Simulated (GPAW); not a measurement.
```json
{"subject": "Quasiparticle gap of SnS2 (P6_3mc) in GPAW", "lattice_ang": [[3.6758, -0.0, 0.0], [-1.8379, 3.1834, 0.0], [0.0, 0.0, 12.3389]], "atoms": [["Sn", 0.3333, 0.6667, 0.625], ["Sn", 0.6667, 0.3333, 0.125], ["S", 0.6667, 0.3333, 0.7434], ["S", 0.3333, 0.6667, 0.2434], ["S", 0.0, 0.0, 0.0066], ["S", 0.0, 0.0, 0.5066]], "method": "DFT, LDA, plane waves, PAW (and 1 further level or step)", "program": "GPAW 26.7.0", "settings_of_one_run": "cutoff 450 eV, GPAW PAW setups 1.2.1 data release, 3×3×1 k-mesh, nbands 337", "notes": "The cell and positions are those that the Materials Project relaxed with its own functionals (PBE, PBE+U or r2SCAN), kept fixed. This is not the form that SnS2 usually takes at ambient conditions. Limits: no spin-orbit coupling. Only 2 of the mesh’s irreducible points were corrected, so a valley elsewhere could overtake. Bands and cutoff are finite, so the gap is not at the basis limit. The miss can reach some tenths of an eV and take either sign; the mesh is an error of its own. The 3×3×1 mesh is coarse for this cell, which bears on the long-range parts of exchange and screening.", "results": {"lda_gap": "1.24 eV, indirect", "g0w0_gap_on_the_mesh": "2.92 eV", "g0w0_gap_over_the_zone_rigid_shift": "2.34 eV", "gw_settings": "3×3×1 mesh, 152 bands, screening to 60 eV, Godby-Needs plasmon pole", "known_limits": "not at the basis limit; no spin-orbit coupling; coarse k mesh"}}
```

Wall times in the study that this comes from, which may hold more runs than are used here (GPAW, LDA, SnS2, 6 atoms, cutoff 450 eV), on shared hosts:

| run | k-mesh | bands | screening cutoff | frequencies | hardware | wall time |
| --- | --- | --- | --- | --- | --- | --- |
| SCF | 6×6×2 | – | – | – | 4 MPI ranks of Arm Neoverse V2 | 13 s |
| states at fixed density | 3×3×1 | 337 | – | – | 3 MPI ranks of Arm Neoverse V2 | 31 s |
| G0W0 | 3×3×1 | 152 | 60 eV | plasmon pole | 4 MPI ranks of Arm Neoverse V2 | 12 s |

Each time is that of one step. Some steps read the files of earlier runs, which need not all be listed here.

[Paths, hosts, dates, memory and timing lines, banners, echoed tables and standing remarks are left out of the program output.]

[Logs are printed without paths, hosts, clocks, repeated set-up lines and the standing remarks that a program may print on its own settings, such as how far it seeks lower states.]

[Runs of the session that timed out or met a known fault of the program may be left out.]

[Hosts, paths, dates, database ids (printed as entryN), source tags and the programs' standing remarks are cut or masked in the printed files.]
